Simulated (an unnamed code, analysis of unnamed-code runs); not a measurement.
# Migration in BaPdF4 (I4/mcm): V_F hop (3.1 Å), charge +1, part 2 of 4

Wanted: path and barrier of a jump of F in BaPdF4 (I4/mcm) at charge +1. The case: V_F hop (3.1 Å), in a cell of 48 host atoms with 1 F taken out.

unnamed code; plane-wave PAW DFT, r2SCAN; nudged elastic band between two relaxed defect structures at fixed charge in a uniform background.

So far: Starting point; Relaxation of the start point, charge +1.

**3. Relaxation of the end point, charge +1**

Level of this step: plane-wave PAW DFT, r2SCAN; relaxation of all atoms of a defect supercell at fixed charge in a uniform background (unnamed code).

The end point is relaxed in the same cell and settings, so that the two energies compare. Atoms more than 3.2 Å from the middle of the hop start where the first relaxation left them, the nearer ones on or close to their ideal places, with small random displacements.

File qp1.end/input.yaml:

```yaml
crystal:
  lattice:
    - [6.18121815, 6.18121815, 0.0]
    - [-6.18121815, 6.18121815, 0.0]
    - [0.0, 0.0, 10.87948385]
  atoms:
    - { symbol: Ba, position: [-0.00231777, 0.00056138, 0.75256783] }
    - { symbol: Ba, position: [0.00534165, 0.49820106, 0.25074904] }
    - { symbol: Ba, position: [0.5, 0.0, 0.25] }
[... 4 atom lines left out ...]
    - { symbol: Ba, position: [0.5, 0.5, 0.25] }
[... 1 atom line left out ...]
    - { symbol: Pd, position: [0.25296942, 0.74999531, 0.00387195] }
[... 1 atom line left out ...]
    - { symbol: Pd, position: [0.74581881, 0.75008357, 0.4982385] }
[... 1 atom line left out ...]
    - { symbol: Pd, position: [0.24706887, 0.75030881, 0.5035978] }
[... 1 atom line left out ...]
    - { symbol: Pd, position: [0.75048884, 0.75003821, 0.00383509] }
[... 3 atom lines left out ...]
    - { symbol: F, position: [0.410737, 0.75, 0.372111] }
[... 1 atom line left out ...]
    - { symbol: F, position: [0.0998165, 0.7503048, 0.3702324] }
[... 8 atom lines left out ...]
    - { symbol: F, position: [0.75, 0.9112106, 0.37208771] }
[... 5 atom lines left out ...]
    - { symbol: F, position: [0.25, 0.9112106, 0.12791229] }
[... 3 atom lines left out ...]
    - { symbol: F, position: [0.25, 0.5887894, 0.12791229] }
[... 5 atom lines left out ...]
    - { symbol: F, position: [0.75, 0.5887894, 0.37208771] }
total_charge: 1
basis:
  ecutwfc: 500
  xc_grid: 2
hamiltonian:
  xc: r2scan
kpoints:
  mp_grid: { grid: [1, 1, 1] }
scf:
  occupations: { method: fixed }
  max_iter: 150
output:
  forces: true
relax:
  f_tol: 0.02
  max_steps: 70
  random_displacement: { amplitude: 0.01, seed: 6237 }
```

The run is started by

```bash
$ dft run input.yaml --threads 4 --pin off --max-ram 7536MiB --backend cpu --events-out ev --progress --plain --runs-dir out
```

Numbers of over 12 decimals in the logs are rounded to 6 here.

Log:

```text
[...]
Crystal: 47 atoms, lattice volume = 831.355 Å³
Basis set: ecut = 500 eV, 21055 PW (Γ), exchange–correlation on 128×128×160 points (8 copies of the dense FFT grid, shifted against one another)
Bands: 267, of which v1, the nominal top of the filled ones, is band 220 counted from 1 (219 counted from 0)
Symmetry: 1 space group operations
k-points: 1
[...]
SCF iter   1: F=—  HF=-128750.734008 eV  |F-HF|=—  |Δ(HF+E_count)|=         —  Δρ=1.96e-2  dr2=3.38e0  dr2_τ=1.97e0  ethr=1.77e-3  ⟨swp⟩=4.0  Hψ=835  notcnv=0  defer=44
[...]
SCF iter  32: F=-128750.693999 eV  HF=-128750.693999 eV  |F-HF|=1.98e-7  |Δ(HF+E_count)|=   4.04e-7  Δρ=3.84e-6  dr2=2.18e-7  dr2_τ=1.56e-8  ethr=2.27e-9  ⟨swp⟩=2.0  Hψ=625  notcnv=0
SCF 1 converged in 32 iterations: F = -128750.693999 eV  dr2 = 2.18e-7
[...]
--- Relaxed structure (8 steps of the walk, 8 accepted, 0 SCFs on fresh bases) ---
  F+E_penalty+E_count = -128751.14996854 eV   max|allowed force component| = 1.332e-2 eV/Å
  atoms:
    - { symbol: Ba, position: [0.005726, 0.000615, 0.747776] }
    - { symbol: Ba, position: [-0.002290, 0.498091, 0.249306] }
    - { symbol: Ba, position: [0.491633, 0.010113, 0.261263] }
    [... 4 atoms left out ...]
    - { symbol: Ba, position: [0.491630, 0.489806, 0.261381] }
    [... 1 atom left out ...]
    - { symbol: Pd, position: [0.257220, 0.749961, 0.002076] }
    [... 1 atom left out ...]
    - { symbol: Pd, position: [0.750285, 0.749955, 0.496675] }
    [... 3 atoms left out ...]
    - { symbol: Pd, position: [0.756050, 0.749931, -0.003385] }
    [... 3 atoms left out ...]
    - { symbol: F, position: [0.412509, 0.749983, 0.365851] }
    [... 10 atoms left out ...]
    - { symbol: F, position: [0.744251, 0.908460, 0.365959] }
    [... 5 atoms left out ...]
    - { symbol: F, position: [0.255439, 0.909966, 0.130234] }
    [... 3 atoms left out ...]
    - { symbol: F, position: [0.255516, 0.589944, 0.130225] }
    [... 5 atoms left out ...]
    - { symbol: F, position: [0.744318, 0.591398, 0.366000] }
[key lines of the parts left out:]
SCF converged after 2 iterations
Free energy (F): -128751.149969 eV
Fermi energy:    5.412145 eV
```

Run time: 45 s. Hardware: 4 threads of Intel Xeon Platinum 8488C (Sapphire Rapids), shared host; peak memory 1.4 GiB.

The steps of the relaxation:

```csv
step,energy less that of the first step (eV),largest force component (eV/Å)
1,0.0000,1.1290
2,-0.1749,0.6559
3,-0.4137,0.4955
4,-0.4529,0.0392
5,-0.4529,0.0389
6,-0.4547,0.0315
7,-0.4560,0.0133
8,-0.4560,0.0133
```

The atoms that moved most (Å, from the sites as typed, ahead of the random displacement):

```
atom      dx      dy      dz  length
 F44  -0.200  -0.108  -0.003   0.227
 F38  -0.199  -0.109  -0.006   0.227
 F42  -0.108  -0.199  -0.005   0.226
 F28  -0.110  -0.198  -0.003   0.226
 F27   0.127   0.127   0.044   0.185
 F18   0.117   0.120   0.033   0.171
 Ba8   0.010  -0.115   0.124   0.170
 Ba3  -0.115   0.011   0.123   0.169
```

Neighbours of F20 at the end:

| atom | distance (Å) |
| --- | --- |
| Pd14 | 1.995 |
| Ba8 | 2.635 |
| Ba3 | 2.635 |
| F33 | 2.805 |
| F22 | 2.820 |
| F31 | 3.214 |
| F47 | 3.215 |
| F37 | 3.227 |
| F41 | 3.227 |
| Pd12 | 3.278 |

This step gave:

| Quantity | Value |
| --- | --- |
| free energy | -128751.1500 eV |
| r.m.s. move of the farther half of the atoms | 0.05788 Å |
| largest move from the ideal geometry of this structure, a common shift of the far atoms taken out | 0.1753 Å |

The relaxation gained 0.456 eV and ended with a largest force component of 0.013 eV/Å. The end lies within 1 meV of the start.

[end of part 2 of 4]

[Logs are printed without paths, hosts, clocks, repeated set-up lines and the standing remarks that a program may print on its own settings, such as how far it seeks lower states.]

[Hosts, paths, dates, database ids (printed as entryN), source tags and the programs' standing remarks are cut or masked in the printed files.]
